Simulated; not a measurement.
**Levels of theory for the phonons of MgB2 (P6/mmm)**

Wanted: the same phonon run on MgB2 (P6/mmm) at several levels of theory.

Calculated with an electronic-structure code; DFT PBEsol, scalar-relativistic, plane waves, PAW, in the first sound run; inputs show where later runs differ.

The experiments to compare with:

For MgB2, hexagonal AlB2-type (undoped polycrystal, direct reaction of elements, 1-2 micron grains), “Effect of Al doping on the optical phonon spectrum in Mg(1-x)Al(x)B(2)” (2001, arxiv:cond-mat/0106356) gives, by micro-Raman, 632.8 nm: Raman mode (E2g in-plane boron stretching (nu2), damped harmonic oscillator fit) 605 ± 10 cm⁻¹ [Peak frequency from a damped harmonic oscillator fit after modelling a large background …].

Most raw output is cut from this account.

## (1) The starting structure

It takes space group P6/mmm (No. 191, hexagonal). Conventional cell: a = 3.085 Å, b = 3.085 Å, c = 3.523 Å, α = 90.00°, β = 90.00°, γ = 120.00°. Nearest to Mg lie 12 B at 2.51 Å. Nearest to B lie 3 B at 1.78 Å and 6 Mg at 2.51 Å. Farther neighbours are not listed.

## (2) Relaxation

Harmonic phonons are second derivatives at a point where the forces vanish, and they are wanted at zero stress, so atoms and cell are relaxed first.

input.yaml reads:

```yaml
crystal:
  lattice:
    - [3.085, 0.0, 0.0]
    - [-1.5425, 2.6716883707, 0.0]
    - [0.0, 0.0, 3.523]
  atoms:
    - { symbol: Mg, position: [0.0, 0.0, 0.0] }
    - { symbol: B, position: [0.3333333333, 0.6666666667, 0.5] }
    - { symbol: B, position: [0.6666666667, 0.3333333333, 0.5] }
kpoints:
  mp_grid: { grid: [15, 15, 12] }
hamiltonian:
  xc: pbesol
scf:
  occupations: { method: gaussian, width: 0.1 }
output:
  forces: true
  stress: true
  eigenvalues: true
  write_density: true
  write_potential: true
  elf: true
  volumetric_format: npy
relax:
  adjacent_minimum: "off"
  f_tol: 0.005
  max_steps: 80
  cell: { stress_tol: 0.05 }
```

Run with:

```
> dft run input.yaml --threads 4 --pin off --max-ram 16384MiB --backend cpu --events-out ev --progress --plain --runs-dir out
```

The job ended after 5 s (4 threads of Arm Neoverse V1, shared host; peak memory 0.37 GiB; 18 s of CPU time).

Step by step:

```
step  energy less that of the first step (eV)  largest force component (eV/Å)  pressure (GPa)  volume (Å³)
   1                                   0.0000                          0.0000           -3.15        29.04
   2                                  -0.0058                          0.0000           -1.07        28.65
   3                                  -0.0067                          0.0000            0.03        28.45
  4*                                  -0.0061                          0.0000            0.01        28.45
```

Relaxation steps marked * repeat the geometry before them on a plane-wave basis chosen anew for their cell, so energy and pressure can jump there.

Forces are held to the 24 operations that the run works with; a distortion that breaks them can't arise in this run.

```
conventional cell, symmetrised  before  after  change
                         a (Å)   3.085  3.062  -0.8 %
                         b (Å)   3.085  3.062  -0.8 %
                         c (Å)   3.523  3.504  -0.5 %
              volume (Å³/atom)    9.68   9.48  -2.0 %
```

The relaxed structure:

```xyz
3
Lattice="3.0617 0.0000 0.0000 -1.5308 2.6515 0.0000 0.0000 0.0000 3.5045" Properties=species:S:1:pos:R:3 pbc="T T T"
Mg    0.0000    0.0000    0.0000
B     0.0000    1.7677    1.7522
B     1.5308    0.8838    1.7522
```

Numbers from this step:

```yaml
pressure: 0.007233 GPa
volume_per_atom: 9.483 Å³
gap_on_the_k_mesh: 0 eV
```

ELF in the ab plane at fractional z = 0.500, with atoms of B within 0.2 Å of it. It is the smooth field of the valence electrons, not physical close to the nuclei.

Ten even steps from '_' (0.00) to '@' (0.91):
```
__..::==**%%@@@@@@@@%%**==::..__
..::==++####%%%%%%####++==::....
--==++**++==----==++**++==--::::
++**##++--______--++##**++======
##%%##==________==##%%##**++++**
@@@@%%--______--%%@@@@%%##**##%%
@@@@%%--____--%%@@@@@@##++++##@@
@@@@%%==--==%%@@@@@@%%==--==%%@@
@@@@##++++##@@@@@@%%--____--%%@@
@@%%##**##%%@@@@%%--______--%%@@
##**++++**##%%##==________==##%%
++======++**##++--______--++##**
--::::--==++**++==----==++**++==
......::==++####%%%%%%####++==::
____..::==**%%@@@@@@@@%%**==::..
____..--++##@@@@@@@@@@##++--..__
```
Columns run along a (3.1 Å), rows up along b (3.1 Å). Atoms in or near the plane, at fractional coordinates: B at (0.33, 0.67), B at (0.67, 0.33).

Valence density in the ab plane at fractional z = 0.500, with atoms of B within 0.2 Å of it. It is the smooth field of the valence electrons, not physical close to the nuclei.

Values in e/Å³, 16 rows by 16 columns:
```
0.12 0.14 0.19 0.28 0.40 0.56 0.73 0.84 0.84 0.73 0.56 0.40 0.28 0.19 0.14 0.12
0.16 0.19 0.26 0.37 0.52 0.69 0.83 0.89 0.83 0.69 0.52 0.37 0.26 0.19 0.16 0.14
0.22 0.28 0.37 0.50 0.66 0.76 0.78 0.78 0.76 0.66 0.50 0.37 0.28 0.22 0.19 0.19
0.32 0.40 0.52 0.66 0.71 0.59 0.50 0.59 0.71 0.66 0.52 0.40 0.32 0.28 0.26 0.28
0.46 0.56 0.69 0.76 0.59 0.30 0.30 0.59 0.76 0.69 0.56 0.46 0.40 0.37 0.37 0.40
0.63 0.73 0.83 0.78 0.50 0.30 0.50 0.78 0.83 0.73 0.63 0.56 0.52 0.50 0.52 0.56
0.77 0.84 0.89 0.78 0.59 0.59 0.78 0.89 0.84 0.77 0.73 0.69 0.66 0.66 0.69 0.73
0.83 0.84 0.83 0.76 0.71 0.76 0.83 0.84 0.83 0.84 0.83 0.76 0.71 0.76 0.83 0.84
0.77 0.73 0.69 0.66 0.66 0.69 0.73 0.77 0.84 0.89 0.78 0.59 0.59 0.78 0.89 0.84
0.63 0.56 0.52 0.50 0.52 0.56 0.63 0.73 0.83 0.78 0.50 0.30 0.50 0.78 0.83 0.73
0.46 0.40 0.37 0.37 0.40 0.46 0.56 0.69 0.76 0.59 0.30 0.30 0.59 0.76 0.69 0.56
0.32 0.28 0.26 0.28 0.32 0.40 0.52 0.66 0.71 0.59 0.50 0.59 0.71 0.66 0.52 0.40
0.22 0.19 0.19 0.22 0.28 0.37 0.50 0.66 0.76 0.78 0.78 0.76 0.66 0.50 0.37 0.28
0.16 0.14 0.16 0.19 0.26 0.37 0.52 0.69 0.83 0.89 0.83 0.69 0.52 0.37 0.26 0.19
0.12 0.12 0.14 0.19 0.28 0.40 0.56 0.73 0.84 0.84 0.73 0.56 0.40 0.28 0.19 0.14
0.11 0.12 0.16 0.22 0.32 0.46 0.63 0.77 0.83 0.77 0.63 0.46 0.32 0.22 0.16 0.12
```
Columns run along a (3.1 Å), rows up along b (3.1 Å). Atoms in or near the plane, at fractional coordinates: B at (0.33, 0.67), B at (0.67, 0.33).

Electrostatic potential energy in the ab plane at fractional z = 0.500, with atoms of B within 0.2 Å of it. With pseudopotentials it is smooth inside the atoms' cores, unlike the true potential.

Ten even steps from '_' (-52 eV) to '@' (12 eV):
```
@@@@@@@@@@@@%%####%%@@@@@@@@@@@@
@@@@@@@@%%##++++++##%%@@@@@@@@@@
@@@@@@%%**--::::--**%%@@@@@@@@@@
@@@@%%**::______--**%%@@@@@@@@@@
@@@@##--________--##@@@@@@@@@@@@
@@%%++::______::++%%@@@@%%%%%%@@
%%##++::____::++##%%%%##****##%%
%%##++------++##%%##++------++##
%%%%##****##%%%%##++::____::++##
@@@@%%%%%%@@@@%%++::______::++%%
@@@@@@@@@@@@@@##--________--##@@
@@@@@@@@@@@@%%**--______::**%%@@
@@@@@@@@@@@@%%**--::::--**%%@@@@
@@@@@@@@@@@@%%##++++++##%%@@@@@@
@@@@@@@@@@@@@@%%####%%@@@@@@@@@@
@@@@@@@@@@@@@@%%%%%%@@@@@@@@@@@@
```
Columns run along a (3.1 Å; values clipped at the 3rd and 97th percentile), rows up along b (3.1 Å). Atoms in or near the plane, at fractional coordinates: B at (0.33, 0.67), B at (0.67, 0.33).

In this step the volume went from 9.68 to 9.48 Å³/atom.

## (3) Tight relaxation

Phonons need a cell at rest on their own settings, so the relaxation is repeated with tight tolerances on forces and stress, using the mesh and the filling of the phonon run that follows.

input.yaml reads:

```yaml
crystal:
  lattice:
    - [3.0616910665, 0.0, 0.0]
    - [-1.5308455332, 2.6515022421, 0.0]
    - [0.0, 0.0, 3.5044561835]
  atoms:
    - { symbol: Mg, position: [0.0, 0.0, 0.0] }
    - { symbol: B, position: [0.3333333333, 0.6666666667, 0.5] }
    - { symbol: B, position: [0.6666666667, 0.3333333333, 0.5] }
kpoints:
  mp_grid: { grid: [15, 15, 12] }
hamiltonian:
  xc: pbesol
scf:
  occupations: { method: methfessel_paxton, width: 0.2 }
output:
  forces: true
  stress: true
  eigenvalues: true
relax:
  adjacent_minimum: "off"
  f_tol: 0.001
  max_steps: 60
  cell: { stress_tol: 0.01 }
```

It took 3.8 s on 4 threads; peak memory 0.36 GiB; 12 s of CPU time.

Little changed from the start: no atom moved by 0.005 Å and no cell edge by 0.1 %.

Numbers from this step:

```yaml
pressure: 0.003956 GPa
volume_per_atom: 9.482 Å³
```

The forces vanish by symmetry and the pressure is 0.004 GPa, within the tolerances set. The cell now holds 9.48 Å³/atom.

## (4) Phonons at this level, cutoff 420 eV, level PBEsol, PAW

Phonons at the base level, against which the other rungs are read.

input.yaml, the sections that differ from step 3:

```yaml
crystal:
  lattice:
    - [3.0621348702, 0.0, 0.0]
    - [-1.5310674351, 2.6518865874, 0.0]
    - [0.0, 0.0, 3.5030699025]
  atoms:
    - { symbol: Mg, position: [0.0, 0.0, 0.0] }
    - { symbol: B, position: [0.3333333333, 0.6666666667, 0.5] }
    - { symbol: B, position: [0.6666666667, 0.3333333333, 0.5] }
output:
  eigenvalues: true
phonons:
  method: dfpt
# kpoints, hamiltonian, scf: as in step 3
# relax: removed
```

Run time: 15 s. Hardware: 4 threads; peak memory 0.71 GiB.

This step gave:

| Quantity | Value |
| --- | --- |
| sum-rule residual before enforcement | 5.45e-5 eV/Å² |
| point group | 6/mmm |
| highest optical mode at the zone centre (no LO-TO term) | 691.8 cm⁻¹ |
| lowest optical zone-centre mode | 339.1 cm⁻¹ |

Patterns of degenerate modes are one choice out of their space. Modes at Γ, with each element's share of the kinetic energy:

```
mode  frequency (cm⁻¹)  symmetry  Mg %  B %
   1               0.0  acoustic    53   47
   2               0.0  acoustic    53   47
   3               0.0  acoustic    53   47
   4             339.1       E1u    47   53
   5             339.1       E1u    47   53
   6             408.0       A2u    47   53
   7             590.1       E2g     0  100
   8             590.1       E2g     0  100
   9             691.8       B1g     0  100
```

Displacements in mode 4 (339.1 cm⁻¹), the largest set to 1:
```
Mg1  0.00  0.89  0.00
B2   0.00 -1.00  0.00
B3   0.00 -1.00  0.00
```

Displacements in mode 9 (691.8 cm⁻¹), the largest set to 1:
```
Mg1  0.00  0.00  0.00
B2   0.00  0.00  1.00
B3   0.00  0.00 -1.00
```

Acoustic zeros apart, the lowest mode solved is real, 339 cm⁻¹.

## (5) Relaxation at the next level, cutoff 420 eV, level LDA, PAW

LDA is the simplest rung. It overbinds, so a smaller cell is to be expected. The cell is relaxed at this level first, starting from the base cell; the level goes from PBEsol, PAW to LDA, PAW.

This step: DFT LDA, scalar-relativistic, plane waves, PAW.

Changes to input.yaml since step 4:

```diff
@@ -12,3 +12,3 @@
 hamiltonian:
-  xc: pbesol
+  xc: lda
 scf:
@@ -16,4 +16,9 @@
 output:
+  forces: true
+  stress: true
   eigenvalues: true
-phonons:
-  method: dfpt
+relax:
+  adjacent_minimum: "off"
+  f_tol: 0.001
+  max_steps: 60
+  cell: { stress_tol: 0.01 }
```

Run time: 8.7 s. Hardware: 4 threads; peak memory 0.36 GiB; 30 s of CPU time.

Relaxation path:

```
step  energy less that of the first step (eV)  largest force component (eV/Å)  pressure (GPa)  volume (Å³)
   1                                   0.0000                          0.0000           -4.63        28.45
   2                                  -0.0116                          0.0000           -1.66        27.87
   3                                  -0.0135                          0.0000            0.08        27.58
   4                                  -0.0135                          0.0000            0.00        27.59
   5                                  -0.0135                          0.0000            0.00        27.59
  6*                                  -0.0125                          0.0000           -0.04        27.59
   7                                  -0.0125                          0.0000            0.00        27.59
  8*                                  -0.0125                          0.0000            0.00        27.59
```

Relaxation steps marked * repeat the geometry before them on a plane-wave basis chosen anew for their cell, so energy and pressure can jump there.

The run keeps the 24 symmetry operations that it works with, so distortions that break them were not tested.

```
conventional cell, symmetrised  before  after  change
                         a (Å)   3.062  3.035  -0.9 %
                         b (Å)   3.062  3.035  -0.9 %
                         c (Å)   3.503  3.459  -1.3 %
              volume (Å³/atom)    9.48   9.20  -3.0 %
```

The relaxed structure:

```xyz
3
Lattice="3.0347 0.0000 0.0000 -1.5173 2.6281 0.0000 0.0000 0.0000 3.4588" Properties=species:S:1:pos:R:3 pbc="T T T"
Mg    0.0000    0.0000    0.0000
B     0.0000    1.7521    1.7294
B     1.5173    0.8760    1.7294
```

This step gave:

```
pressure        : -9.44e-4 GPa
volume per atom : 9.195 Å³
```

The volume is 9.20 Å³/atom, -3.0 % against the base level.

The cell shrank by 3.0 % in volume.

## (6) Phonons at this level, cutoff 420 eV, level LDA, PAW

Phonons at this level's own cell.

input.yaml, the sections that differ from step 5:

```yaml
crystal:
  lattice:
    - [3.0346923206, 0.0, 0.0]
    - [-1.5173461603, 2.6281206423, 0.0]
    - [0.0, 0.0, 3.4587624958]
  atoms:
    - { symbol: Mg, position: [0.0, 0.0, 0.0] }
    - { symbol: B, position: [0.3333333333, 0.6666666667, 0.5] }
    - { symbol: B, position: [0.6666666667, 0.3333333333, 0.5] }
output:
  eigenvalues: true
phonons:
  method: dfpt
# kpoints, hamiltonian, scf: as in step 5
# relax: removed
```

It took 15 s on 4 threads; peak memory 0.69 GiB.

Patterns of degenerate modes are one choice out of their space. The modes at Γ (shares of kinetic energy by element, %):

```
mode  frequency (cm⁻¹)  symmetry  Mg %  B %
   1               0.0  acoustic    53   47
   2               0.0  acoustic    53   47
   3               0.0  acoustic    53   47
   4             346.8       E1u    47   53
   5             346.8       E1u    47   53
   6             415.2       A2u    47   53
   7             595.9       E2g     0  100
   8             595.9       E2g     0  100
   9             708.6       B1g     0  100
```

The highest optical mode at the zone centre (no LO-TO term) is 708.6 cm⁻¹, +16.8 cm⁻¹ against the base run, at a volume -3.0 % from the base. Acoustic zeros apart, the lowest mode solved is real, 347 cm⁻¹.

## (7) Relaxation at the next level, cutoff 420 eV, level PBE, PAW

PBE is the common GGA; it tends to give cells a little large. The cell is relaxed at this level first, starting from the base cell; the level goes from PBEsol, PAW to PBE, PAW.

This step: DFT PBE, scalar-relativistic, plane waves, PAW.

input.yaml reads:

```yaml
crystal:
  lattice:
    - [3.0621348702, 0.0, 0.0]
    - [-1.5310674351, 2.6518865874, 0.0]
    - [0.0, 0.0, 3.5030699025]
  atoms:
    - { symbol: Mg, position: [0.0, 0.0, 0.0] }
    - { symbol: B, position: [0.3333333333, 0.6666666667, 0.5] }
    - { symbol: B, position: [0.6666666667, 0.3333333333, 0.5] }
kpoints:
  mp_grid: { grid: [15, 15, 12] }
hamiltonian:
  xc: pbe
scf:
  occupations: { method: methfessel_paxton, width: 0.2 }
output:
  forces: true
  stress: true
  eigenvalues: true
relax:
  adjacent_minimum: "off"
  f_tol: 0.001
  max_steps: 60
  cell: { stress_tol: 0.01 }
```

Elapsed: 8.5 s, on 4 threads; peak memory 0.37 GiB; 31 s of CPU time.

Relaxation path:

```
step  energy less that of the first step (eV)  largest force component (eV/Å)  pressure (GPa)  volume (Å³)
   1                                   0.0000                          0.0000            2.19        28.45
   2                                  -0.0023                          0.0000            0.74        28.74
   3                                  -0.0025                          0.0000           -0.03        28.88
   4                                  -0.0025                          0.0000            0.00        28.88
   5                                  -0.0025                          0.0000            0.00        28.88
  6*                                  -0.0030                          0.0000            0.02        28.88
   7                                  -0.0030                          0.0000            0.00        28.88
  8*                                  -0.0030                          0.0000            0.00        28.88
```

Relaxation steps marked * repeat the geometry before them on a plane-wave basis chosen anew for their cell, so energy and pressure can jump there.

Forces are held to the 24 operations that the run works with; a distortion that breaks them can't arise in this run.

```
conventional cell, symmetrised  before  after  change
                         a (Å)   3.062  3.073  +0.4 %
                         b (Å)   3.062  3.073  +0.4 %
                         c (Å)   3.503  3.531  +0.8 %
              volume (Å³/atom)    9.48   9.63  +1.5 %
```

Final coordinates:

```
Mg B
1.0
     3.07325    0.00000    0.00000
    -1.53663    2.66151    0.00000
     0.00000    0.00000    3.53076
Mg B
1 2
Direct
  0.00000 0.00000 0.00000
  0.33333 0.66667 0.50000
  0.66667 0.33333 0.50000
```

The volume is 9.63 Å³/atom, +1.5 % against the base level.

## (8) Phonons at this level, cutoff 420 eV, level PBE, PAW

input.yaml, the sections that differ from step 7:

```yaml
crystal:
  lattice:
    - [3.0732508411, 0.0, 0.0]
    - [-1.5366254206, 2.6615133006, 0.0]
    - [0.0, 0.0, 3.5307561333]
  atoms:
    - { symbol: Mg, position: [0.0, 0.0, 0.0] }
    - { symbol: B, position: [0.3333333333, 0.6666666667, 0.5] }
    - { symbol: B, position: [0.6666666667, 0.3333333333, 0.5] }
output:
  eigenvalues: true
phonons:
  method: dfpt
# kpoints, hamiltonian, scf: as in step 7
# relax: removed
```

Run time: 15 s. Hardware: 4 threads; peak memory 0.71 GiB.

The highest optical mode at the zone centre (no LO-TO term) is 686.2 cm⁻¹, -5.6 cm⁻¹ against the base run, at a volume +1.5 % from the base. Acoustic zeros apart, the lowest mode solved is real, 330 cm⁻¹.

## (9) Relaxation at the next level, cutoff 420 eV, level PBE+D3(BJ), PAW

PBE is the common GGA; it tends to give cells a little large. A dispersion correction is added, which pulls weakly bound parts together and so changes the cell and the soft modes. The cell is relaxed at this level first, starting from the base cell; the level goes from PBEsol, PAW to PBE+D3(BJ), PAW. More than one thing changes, so a shift can't be laid on one alone.

This step: DFT PBE+D3(BJ), scalar-relativistic, plane waves, PAW.

input.yaml reads:

```yaml
crystal:
  lattice:
    - [3.0621348702, 0.0, 0.0]
    - [-1.5310674351, 2.6518865874, 0.0]
    - [0.0, 0.0, 3.5030699025]
  atoms:
    - { symbol: Mg, position: [0.0, 0.0, 0.0] }
    - { symbol: B, position: [0.3333333333, 0.6666666667, 0.5] }
    - { symbol: B, position: [0.6666666667, 0.3333333333, 0.5] }
kpoints:
  mp_grid: { grid: [15, 15, 12] }
hamiltonian:
  xc: pbe
  dispersion: d3bj
scf:
  occupations: { method: methfessel_paxton, width: 0.2 }
output:
  forces: true
  stress: true
  eigenvalues: true
relax:
  adjacent_minimum: "off"
  f_tol: 0.001
  max_steps: 60
  cell: { stress_tol: 0.01 }
```

It took 8.6 s on 4 threads; peak memory 0.37 GiB.

Step by step:

```
step  energy less that of the first step (eV)  largest force component (eV/Å)  pressure (GPa)  volume (Å³)
   1                                   0.0000                          0.0000           -2.80        28.45
   2                                  -0.0045                          0.0000           -1.00        28.09
   3                                  -0.0053                          0.0000            0.05        27.91
   4                                  -0.0053                          0.0000            0.00        27.92
   5                                  -0.0053                          0.0000            0.00        27.92
  6*                                  -0.0047                          0.0000           -0.02        27.92
   7                                  -0.0047                          0.0000            0.00        27.91
  8*                                  -0.0047                          0.0000            0.00        27.91
```

Relaxation steps marked * repeat the geometry before them on a plane-wave basis chosen anew for their cell, so energy and pressure can jump there.

The run keeps the 24 symmetry operations that it works with, so distortions that break them were not tested.

```
conventional cell, symmetrised  before  after  change
                         a (Å)   3.062  3.046  -0.5 %
                         b (Å)   3.062  3.046  -0.5 %
                         c (Å)   3.503  3.473  -0.8 %
              volume (Å³/atom)    9.48   9.30  -1.9 %
```

The relaxed structure:

```xyz
3
Lattice="3.0462 0.0000 0.0000 -1.5231 2.6381 0.0000 0.0000 0.0000 3.4734" Properties=species:S:1:pos:R:3 pbc="T T T"
Mg    0.0000    0.0000    0.0000
B     0.0000    1.7587    1.7367
B     1.5231    0.8794    1.7367
```

The volume is 9.30 Å³/atom, -1.9 % against the base level.

The cell shrank by 1.9 % in volume.

[end of part 1 of 2]

[Logs are printed without paths, hosts, clocks, repeated set-up lines and the standing remarks that a program may print on its own settings, such as how far it seeks lower states.]

[Hosts, paths, dates, database ids (printed as entryN), source tags and the programs' standing remarks are cut or masked in the printed files.]
